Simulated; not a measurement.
# Zn_Ga in GaN (P6_3mc), charge −1

How does the lattice of GaN (P6_3mc) respond to Zn_Ga at charge −1, and which states lie at the filling edge? The model is a cell of 72 host atoms with 1 Ga taken out and 1 Zn put in.

Program: an electronic-structure code. Level of theory: plane-wave PAW DFT, r2SCAN; relaxation and single points of a defect supercell at fixed charge in a uniform background. Results are calculated unless marked as measured.

### 1. The structure

The cell holds 72 atoms: 35 Ga, 36 N and 1 Zn. Cell: a = 9.550 Å, b = 9.550 Å, c = 10.368 Å, α = 90.0°, β = 90.0°, γ = 120.0°. It derives from GaN (space group P6_3mc). Nearest the centre at fractional (0.444, 0.556, 0.500): Zn34 at 0.00 Å, N11 at 1.95 Å, N43 at 1.95 Å, N35 at 1.95 Å, N40 at 1.95 Å, Ga9 at 3.18 Å, Ga13 at 3.18 Å, Ga41 at 3.18 Å. The cell carries charge −1.

As a file:

```xyz
72
Lattice="9.5498 0.0000 0.0000 -4.7749 8.2704 0.0000 0.0000 0.0000 10.3677" Properties=species:S:1:pos:R:3 pbc="T T T"
Ga    1.5916    0.9189    2.5873
Ga    0.0000    1.8379    5.1792
N     1.5916    0.9189    4.5405
N     0.0000    1.8379    1.9486
Ga    1.5916    0.9189    7.7711
Ga    0.0000    1.8379   10.3630
N     1.5916    0.9189    9.7243
N     0.0000    1.8379    7.1324
Ga    0.0000    3.6757    2.5873
Ga   -1.5916    4.5947    5.1792
N     0.0000    3.6757    4.5405
N    -1.5916    4.5947    1.9486
Ga    0.0000    3.6757    7.7711
Ga   -1.5916    4.5947   10.3630
N     0.0000    3.6757    9.7243
N    -1.5916    4.5947    7.1324
Ga   -1.5916    6.4325    2.5873
Ga   -3.1833    7.3515    5.1792
N    -1.5916    6.4325    4.5405
N    -3.1833    7.3515    1.9486
Ga   -1.5916    6.4325    7.7711
Ga   -3.1833    7.3515   10.3630
N    -1.5916    6.4325    9.7243
N    -3.1833    7.3515    7.1324
Ga    4.7749    0.9189    2.5873
Ga    3.1833    1.8379    5.1792
N     4.7749    0.9189    4.5405
N     3.1833    1.8379    1.9486
Ga    4.7749    0.9189    7.7711
Ga    3.1833    1.8379   10.3630
N     4.7749    0.9189    9.7243
N     3.1833    1.8379    7.1324
Ga    3.1833    3.6757    2.5873
Zn    1.5916    4.5947    5.1792
N     3.1833    3.6757    4.5405
N     1.5916    4.5947    1.9486
Ga    3.1833    3.6757    7.7711
Ga    1.5916    4.5947   10.3630
N     3.1833    3.6757    9.7243
N     1.5916    4.5947    7.1324
Ga    1.5916    6.4325    2.5873
Ga    0.0000    7.3515    5.1792
N     1.5916    6.4325    4.5405
N     0.0000    7.3515    1.9486
Ga    1.5916    6.4325    7.7711
Ga    0.0000    7.3515   10.3630
N     1.5916    6.4325    9.7243
N     0.0000    7.3515    7.1324
Ga    7.9582    0.9189    2.5873
Ga    6.3665    1.8379    5.1792
N     7.9582    0.9189    4.5405
N     6.3665    1.8379    1.9486
Ga    7.9582    0.9189    7.7711
Ga    6.3665    1.8379   10.3630
N     7.9582    0.9189    9.7243
N     6.3665    1.8379    7.1324
Ga    6.3665    3.6757    2.5873
Ga    4.7749    4.5947    5.1792
N     6.3665    3.6757    4.5405
N     4.7749    4.5947    1.9486
Ga    6.3665    3.6757    7.7711
Ga    4.7749    4.5947   10.3630
N     6.3665    3.6757    9.7243
N     4.7749    4.5947    7.1324
Ga    4.7749    6.4325    2.5873
Ga    3.1833    7.3515    5.1792
N     4.7749    6.4325    4.5405
N     3.1833    7.3515    1.9486
Ga    4.7749    6.4325    7.7711
Ga    3.1833    7.3515   10.3630
N     4.7749    6.4325    9.7243
N     3.1833    7.3515    7.1324
```

Known beforehand: the electronic dielectric constant, (5.83, 5.83, 6.02), and the static one, (10.10, 10.10, 11.19), computed on the host (DFPT, PBEsol, on the r2SCAN cell), and a cell off the functional's own equilibrium shifts the ionic part.

The cell's shortest repeat is 9.5 Å.

### 2. Relaxation, r2SCAN

Random displacements of about 0.05 Å break the site symmetry at the start, so that the relaxation can reach a distorted minimum if there is one. Forces are taken at one point at (¼, ¼, ¼). The cell holds 1 electron more than the neutral one, with a uniform background that keeps it neutral on the whole.

The input, qm1.relax/input.yaml:

```yaml
crystal:
  lattice:
    - [3.18327254, 0.0, 0.0]
    - [-1.59163627, 2.75679489, 0.0]
    - [0.0, 0.0, 5.18383161]
  atoms:
    - { symbol: Ga, position: [0.66666667, 0.33333333, 0.49910624] }
    - { symbol: Ga, position: [0.33333333, 0.66666667, 0.99910624] }
    - { symbol: "N", position: [0.66666667, 0.33333333, 0.87589376] }
    - { symbol: "N", position: [0.33333333, 0.66666667, 0.37589376] }
  supercell: [3, 3, 2]
  defects: [{ substitution: { at: 33, symbol: Zn } }]
total_charge: -1
basis:
  ecutwfc: 500
  xc_grid: 2
hamiltonian:
  xc: r2scan
  pseudopotentials: { kind: paw, paw: { folder: soft_1 } }
kpoints:
  mp_grid: { grid: [1, 1, 1], shift: [0.25, 0.25, 0.25] }
scf:
  occupations: { method: fixed }
  max_iter: 60
output:
  forces: true
  charged_corrections: { epsilon: [5.83, 5.83, 6.02], static_epsilon: [10.1, 10.1, 11.19] }
relax:
  f_tol: 0.02
  max_steps: 80
  random_displacement: { amplitude: 0.05, seed: 9768 }
checkpoint:
  write: "../qm1.relax.run"
  compress: false
  write_wavefunctions: true
  write_every: 100000
```

Started as:

```bash
dft run input.yaml --threads 4 --pin off --max-ram 15073MiB --backend cpu --events-out ev --progress --plain --runs-dir out
```

Numbers of over 12 decimals in the logs are rounded to 6 here.

Output:

```text
[... repeated set-up lines and file paths are left out, and long positions are rounded to six places ...]
Engine: dft, aarch64-unknown-linux-gnu
Pseudopotentials: kind: paw
Pseudopotential: Ga, paw, valence charge 13, recommended cutoff 500 eV (meta_gga), soft_1/Ga.paw
Pseudopotential: N, paw, valence charge 5, recommended cutoff 500 eV (meta_gga), soft_1/N.paw
Pseudopotential: Zn, paw, valence charge 12, recommended cutoff 500 eV (meta_gga), soft_1/Zn.paw
Functional definition: r2SCAN
  parameter k0 = 0.174
  parameter k1 = 0.065
  parameter a1 = 4.9479
  exchange = r2scan_x(k0 = k0, k1 = k1, a1 = a1)
  correlation = r2scan_c
Crystal: 72 atoms, lattice volume = 818.845 Å³
Basis set: ecut = 500 eV, 20899 PW (Γ), exchange–correlation on 144×144×160 points (8 copies of the dense FFT grid, shifted against one another)
Bands: 396, of which v1, the nominal top of the filled ones, is band 324 counted from 1 (323 counted from 0)
Symmetry: 1 space group operations
k-points: 1
Non-local potential: Ga, projectors of the file, l = 0: 2, l = 1: 2, l = 2: 3, l = 3: 1
Non-local potential: N, projectors of the file, l = 0: 2, l = 1: 2, l = 2: 1
Non-local potential: Zn, projectors of the file, l = 0: 2, l = 1: 2, l = 2: 3, l = 3: 1
PAW form: soft (Blöchl's): semilocal exchange-correlation on the pseudo side does not see the compensation charge
PAW frozen core: Ga, regenerated for the run's functional (the file was generated under x = pbe(κ = 0.804, μ = 0.219515), c = pbe(β = 0.066725))
PAW frozen core: N, regenerated for the run's functional (the file was generated under x = pbe(κ = 0.804, μ = 0.219515), c = pbe(β = 0.066725))
PAW frozen core: Zn, regenerated for the run's functional (the file was generated under x = pbe(κ = 0.804, μ = 0.219515), c = pbe(β = 0.066725))
PAW one-centre angular grid: Ga, 590 points (default); XC on 160 Gauss nodes
PAW one-centre angular grid: N, 302 points (default); XC on 160 Gauss nodes
PAW one-centre angular grid: Zn, 590 points (default); XC on 160 Gauss nodes
Initial density: superposition of atomic densities (chi_scale 0.1, normalization cell, long waves kept (reshape's long-wave potential 0.08 eV rms))
Initial wavefunctions: pseudopotential atomic-orbital guess
Functional: x = r2scan, c = r2scan; τ floored in thin density (d = 2e-4 eV/Å³)
SCF iter   1: F=—  HF=-149888.171552 eV  |F-HF|=—  |Δ(HF+E_count)|=         —  Δρ=1.11e-1  dr2=8.54e1  dr2_τ=1.03e1  ethr=3.10e-3  ⟨swp⟩=4.0  Hψ=1037  notcnv=0  defer=68
preconditioner: auto → Resta (q_TF=auto, 2.624 Å⁻¹)  ε∞=4.5  [insulator: Δε(μ)=4.327 eV  Ē_g=17.653 eV  n_scr=236 (ndim 8)  ℏωp=33.0 eV  f_vac=0.000  ε∞_Penn≈4.5]
SCF iter   2: F=—  HF=-149871.457227 eV  |F-HF|=—  |Δ(HF+E_count)|=    1.67e1  Δρ=4.99e-2  dr2=1.16e1  dr2_τ=1.31e0  ethr=3.10e-3  ⟨swp⟩=3.0  Hψ=764  notcnv=0  defer=69
SCF iter   3: F=—  HF=-149873.117424 eV  |F-HF|=—  |Δ(HF+E_count)|=    1.66e0  Δρ=1.79e-2  dr2=1.96e0  dr2_τ=1.28e-1  ethr=1.78e-3  ⟨swp⟩=2.0  Hψ=334  notcnv=0  defer=68
SCF iter   4: F=—  HF=-149873.130825 eV  |F-HF|=—  |Δ(HF+E_count)|=   1.34e-2  Δρ=6.56e-3  dr2=2.03e-1  dr2_τ=4.31e-3  ethr=3.02e-4  ⟨swp⟩=2.0  Hψ=437  notcnv=0  defer=69
SCF iter   5: F=—  HF=-149873.073141 eV  |F-HF|=—  |Δ(HF+E_count)|=   5.77e-2  Δρ=2.60e-3  dr2=3.36e-2  dr2_τ=1.28e-3  ethr=3.14e-5  ⟨swp⟩=3.0  Hψ=762  notcnv=0  defer=70
SCF iter   6: F=—  HF=-149873.086130 eV  |F-HF|=—  |Δ(HF+E_count)|=   1.30e-2  Δρ=9.64e-4  dr2=5.55e-3  dr2_τ=2.48e-4  ethr=5.19e-6  ⟨swp⟩=3.0  Hψ=689  notcnv=0  defer=70
SCF iter   7: F=—  HF=-149873.085080 eV  |F-HF|=—  |Δ(HF+E_count)|=   1.05e-3  Δρ=2.47e-4  dr2=5.52e-4  dr2_τ=1.31e-5  ethr=8.57e-7  ⟨swp⟩=2.0  Hψ=649  notcnv=0  defer=70
SCF iter   8: F=—  HF=-149873.085193 eV  |F-HF|=—  |Δ(HF+E_count)|=   1.13e-4  Δρ=8.32e-5  dr2=4.34e-5  dr2_τ=2.19e-6  ethr=8.52e-8  ⟨swp⟩=2.0  Hψ=650  notcnv=0  defer=70
SCF iter   9: F=—  HF=-149873.085207 eV  |F-HF|=—  |Δ(HF+E_count)|=   1.42e-5  Δρ=3.58e-5  dr2=1.09e-5  dr2_τ=1.31e-6  ethr=1.54e-9  ⟨swp⟩=4.0  Hψ=1338  notcnv=0
SCF iter  10: F=-149873.085204 eV  HF=-149873.085207 eV  |F-HF|=2.60e-6  |Δ(HF+E_count)|=   7.01e-7  Δρ=2.06e-5  dr2=3.28e-6  dr2_τ=6.04e-7  ethr=1.54e-9  ⟨swp⟩=4.0  Hψ=1139  notcnv=0
SCF 1 converged in 10 iterations: F = -149873.085204 eV  dr2 = 3.28e-6
  greatest PAW one-centre occupation: 0.995 electrons in one spin orbital (limit 2), on the Ga atom at site 65 (counted from 0), in its partial waves of l = 2
relax step   1: F+E_penalty+E_count = -149873.08520408 eV  Δ(F+E_penalty+E_count) = +0.000e0 eV  max|allowed force component| = 2.012e0 eV/Å  Δτ_max = 0.0000 Å  (10 SCF iters, dr2 threshold 1.00e-5 eV, accepted)
[... the SCF cycles and remarks between the steps are left out from here to the last step ...]
relax step   2: F+E_penalty+E_count = -149874.50189156 eV  Δ(F+E_penalty+E_count) = -1.417e0 eV  max|allowed force component| = 9.736e-1 eV/Å  Δτ_max = 0.0605 Å  (6 SCF iters, dr2 threshold 1.00e-4 eV, accepted)
relax step   3: F+E_penalty+E_count = -149874.97050146 eV  Δ(F+E_penalty+E_count) = -4.686e-1 eV  max|allowed force component| = 3.811e-2 eV/Å  Δτ_max = 0.0657 Å  (6 SCF iters, dr2 threshold 5.92e-5 eV, accepted)
relax step   4: F+E_penalty+E_count = -149874.97051397 eV  Δ(F+E_penalty+E_count) = -1.251e-5 eV  max|allowed force component| = 3.794e-2 eV/Å  Δτ_max = 0.0000 Å  (5 SCF iters, accepted)
relax step   5: F+E_penalty+E_count = -149874.97050337 eV  Δ(F+E_penalty+E_count) = +1.060e-5 eV  max|allowed force component| = 2.045e-2 eV/Å  Δτ_max = 0.0078 Å  (6 SCF iters, rejected (line search))
SCF iter   1: F=—  HF=-149874.969260 eV  |F-HF|=—  |Δ(HF+E_count)|=         —  Δρ=6.81e-4  dr2=1.25e-3  dr2_τ=4.87e-3  ethr=2.00e-6  ⟨swp⟩=4.0  Hψ=895  notcnv=0  defer=70
SCF iter   2: F=—  HF=-149874.970664 eV  |F-HF|=—  |Δ(HF+E_count)|=   1.40e-3  Δρ=3.63e-4  dr2=3.63e-4  dr2_τ=5.46e-6  ethr=1.93e-7  ⟨swp⟩=2.0  Hψ=756  notcnv=0  defer=70
SCF iter   3: F=—  HF=-149874.970708 eV  |F-HF|=—  |Δ(HF+E_count)|=   4.41e-5  Δρ=4.43e-5  dr2=1.17e-5  dr2_τ=1.35e-6  ethr=5.60e-8  ⟨swp⟩=2.0  Hψ=626  notcnv=0  defer=66
SCF iter   4: F=—  HF=-149874.971221 eV  |F-HF|=—  |Δ(HF+E_count)|=   5.13e-4  Δρ=1.66e-5  dr2=1.89e-6  dr2_τ=1.51e-7  ethr=1.81e-9  ⟨swp⟩=2.0  Hψ=652  notcnv=0  defer=66
SCF iter   5: F=—  HF=-149874.971221 eV  |F-HF|=—  |Δ(HF+E_count)|=   4.36e-7  Δρ=8.58e-6  dr2=5.19e-7  dr2_τ=6.11e-8  ethr=2.91e-10  ⟨swp⟩=2.0  Hψ=654  notcnv=0  defer=66
SCF iter   6: F=-149874.971221 eV  HF=-149874.971221 eV  |F-HF|=2.10e-9  |Δ(HF+E_count)|=   9.87e-8  Δρ=2.37e-6  dr2=2.74e-8  dr2_τ=8.53e-10  ethr=1.54e-11  ⟨swp⟩=3.0  Hψ=1374  notcnv=0
SCF 6 converged in 6 iterations: F = -149874.971221 eV  dr2 = 2.74e-8
relax step   6: F+E_penalty+E_count = -149874.97122111 eV  Δ(F+E_penalty+E_count) = -7.071e-4 eV  max|allowed force component| = 4.518e-3 eV/Å  Δτ_max = 0.0036 Å  (6 SCF iters, accepted)
NSCF: frozen V_eff on 1 k-points
the band table was solved once a step of the walk had ended and its energy, with any forces and stress, was formed, with the checks that follow a solve (1479 applications of the Hamiltonian). They found nothing against the state; [...]
iter 1 solved again at ethr=4.22e-12 eV; its pass at ethr=3.10e-3 eV (dr2=2.73e-8 eV) is discarded
SCF iter   1: F=—  HF=-149874.971221 eV  |F-HF|=—  |Δ(HF+E_count)|=         —  Δρ=2.37e-6  dr2=2.74e-8  dr2_τ=8.53e-10  ethr=4.22e-12  ⟨swp⟩=2.0  Hψ=1281  notcnv=0
SCF iter   2: F=-149874.971221 eV  HF=-149874.971221 eV  |F-HF|=5.85e-9  |Δ(HF+E_count)|=   8.38e-9  Δρ=1.28e-6  dr2=8.51e-9  dr2_τ=2.25e-10  ethr=4.22e-12  ⟨swp⟩=4.0  Hψ=1049  notcnv=0
SCF 7 converged in 2 iterations: F = -149874.971221 eV  dr2 = 8.51e-9
NSCF: frozen V_eff on 1 k-points
the band table was solved once a step of the walk had ended and its energy, with any forces and stress, was formed, with the checks that follow a solve (1123 applications of the Hamiltonian). They found nothing against the state; [...]
SCF converged after 2 iterations
Free energy (F): -149874.971221 eV
Harris-Foulkes:  -149874.971221 eV  (|F-HF|=5.85e-9)
Internal energy: -149874.971221 eV  (E = F + TS)
E sigma→0 (E₀):  -149874.971221 eV
Fermi energy:    9.396714 eV
--- Per-component energies (eV) ---
  E_band       = -481.965722
  E_kinetic    = 8707.240582
  E_local      = -51618.613555  (includes V_loc(G=0)·N_el)
  E_nonlocal   = -991.813190
  E_hartree    = 32240.734819
  E_xc         = -4195.360256
  E_vxc        = -5051.971620  (∫ρ·V_xc dr)
  E_paw        = -76997.571359  (= ΣΔE_a)
  E_vpaw       = -16283.762184  (= ΣTr[D̂ρ^β])
  E_aug_tail   = 0.000930  (compensation charges beyond the density's cutoff)
  E_vtau       = 275.485339  (kinetic-family band-sum trace: ∫τ·v_τ [+ j·A + Jᵃ·Aᵃ] dr)
  E_ewald      = -56995.484956
  E_core_change = -24.104237  (= ΣΔE_core)
  E_smearing   = -0.000000  (= −TS)
  E_closure    = -0.000000  (closes the sum)
  E_deformation_potential = -18.011644  (in the stress; not in F)
  Σ components = -149874.971221   (vs F -149874.971221, Δ=0.00e0)
--- Forces (eV/Å), atoms counted from 1 ---
  atom   1  Ga    -0.00126741     0.00042241    -0.00023190
  atom   2  Ga     0.00366223     0.00127305     0.00231652
  [... 6 atoms left out ...]
  atom   9  Ga     0.00104423     0.00113405    -0.00196190
  [... 1 atom left out ...]
  atom  11  N     -0.00426318    -0.00075956    -0.00039900
  [... 1 atom left out ...]
  atom  13  Ga    -0.00287284    -0.00117047    -0.00119995
  [... 19 atoms left out ...]
  atom  33  Ga     0.00000507     0.00316743    -0.00087697
  atom  34  Zn     0.00257710    -0.00456569    -0.00219001
  atom  35  N     -0.00108012     0.00179796     0.00016988
  [... 4 atoms left out ...]
  atom  40  N     -0.00044818     0.00025153    -0.00008683
  atom  41  Ga     0.00002912    -0.00169568    -0.00043935
  [... 1 atom left out ...]
  atom  43  N     -0.00131643     0.00163944    -0.00001446
  [... 1 atom left out ...]
  atom  45  Ga     0.00034664     0.00316871    -0.00112864
  [... 27 atoms left out ...]
  max |Σ_I F_I| component: 5.34e-3 eV/Å
--- Charged-cell corrections in eV (Makov–Payne, q = -1.000 e, ε = [10.100, 10.100, 11.190]) ---
  F (periodic)     = -149874.971221  (uncorrected; the corrections below are reported, never added to it)
  E_corr1          = +0.209877  (monopole, q²α_M/2ε̄L, of the cell on which ε is isotropic)
  F Makov-Payne    = -149874.761344  (F + E_corr1; no measured alignment; for a localised charge, not one spread in a band: unchecked)
  no potential alignment in this run, which stands beside a crystal: run the host's input off dft write-host-input, and read the two finished runs by dft place-levels (neither reads a slab, a wire or a sheet, whose cell leaves a vacuum)
--- Band table (eV) ---
  k-point 0: bands = ["-7.1789", "-6.9854", "-6.9346", "-6.8795", [... 388 left out ...] "18.5324", "18.6159", "18.7523", "18.8798"]
--- Relaxed structure (6 steps of the walk, 5 accepted, 0 SCFs on fresh bases) ---
  F+E_penalty+E_count = -149874.97122111 eV   max|allowed force component| = 4.518e-3 eV/Å
  atoms:
    - { symbol: Ga, position: [0.222787, 0.110868, 0.249715] }
    - { symbol: Ga, position: [0.112060, 0.224211, 0.498613] }
    [... 6 atoms left out ...]
    - { symbol: Ga, position: [0.222716, 0.443980, 0.250942] }
    [... 1 atom left out ...]
    - { symbol: N, position: [0.215040, 0.440681, 0.435534] }
    [... 1 atom left out ...]
    - { symbol: Ga, position: [0.224384, 0.444836, 0.749239] }
    [... 19 atoms left out ...]
    - { symbol: Ga, position: [0.555915, 0.443943, 0.250893] }
    - { symbol: Zn, position: [0.444326, 0.555657, 0.500027] }
    - { symbol: N, position: [0.559042, 0.440812, 0.435514] }
    [... 4 atoms left out ...]
    - { symbol: N, position: [0.444845, 0.555000, 0.694930] }
    - { symbol: Ga, position: [0.555920, 0.777195, 0.250919] }
    [... 1 atom left out ...]
    - { symbol: N, position: [0.559196, 0.784872, 0.435505] }
    [... 1 atom left out ...]
    - { symbol: Ga, position: [0.555026, 0.775498, 0.749230] }
    [... 27 atoms left out ...]
```

The job ended after 2.7 min (4 threads of Arm Neoverse V2, shared host; peak memory 2.8 GiB).

Step by step:

| step | energy less that of the first step (eV) | largest force component (eV/Å) |
| --- | --- | --- |
| 1 | 0.0000 | 2.0123 |
| 2 | -1.4167 | 0.9736 |
| 3 | -1.8853 | 0.0381 |
| 4 | -1.8853 | 0.0379 |
| 5 | -1.8853 | 0.0204 |
| 6 | -1.8860 | 0.0045 |

Relaxation step 5 was tried and not accepted.

The atoms that moved most (Å, from the sites as typed, ahead of the random displacement, the mean shift of all atoms taken out):

| atom | dx | dy | dz | length |
| --- | --- | --- | --- | --- |
| N40 | 0.003 | -0.002 | 0.075 | 0.075 |
| N43 | -0.003 | 0.061 | -0.023 | 0.066 |
| N11 | -0.054 | -0.028 | -0.023 | 0.065 |
| N35 | 0.047 | -0.027 | -0.023 | 0.059 |
| Ga26 | -0.001 | 0.019 | -0.008 | 0.021 |
| Ga2 | -0.004 | 0.019 | -0.007 | 0.021 |
| Ga66 | -0.019 | -0.006 | -0.007 | 0.021 |
| Ga58 | -0.017 | -0.009 | -0.008 | 0.021 |

The largest force component ends at 0.0045 eV/Å, within the tolerance of 0.02 eV/Å. The energy fell by 1.89 eV, counted from the randomly displaced start.

Neighbours of Zn34 at the end:

| atom | distance (Å) |
| --- | --- |
| N43 | 2.010 |
| N11 | 2.011 |
| N35 | 2.013 |
| N40 | 2.021 |
| Ga45 | 3.159 |
| Ga13 | 3.160 |
| Ga42 | 3.167 |
| Ga41 | 3.167 |
| Ga9 | 3.167 |
| Ga10 | 3.167 |
| Ga37 | 3.167 |
| Ga66 | 3.168 |
| Ga2 | 3.169 |
| Ga58 | 3.171 |
| Ga26 | 3.172 |
| Ga33 | 3.175 |

[end of part 1 of 2]

[Logs are printed without paths, hosts, clocks, repeated set-up lines and the standing remarks that a program may print on its own settings, such as how far it seeks lower states.]

[Hosts, paths, dates, database ids (printed as entryN), source tags and the programs' standing remarks are cut or masked in the printed files.]

[A defect's name tells the site on which it was built; relaxed atoms can leave that site.]

[For some hosts the program warned that the k-mesh of the response run may be too coarse for force constants and the static dielectric constant; such warnings are not shown here.]
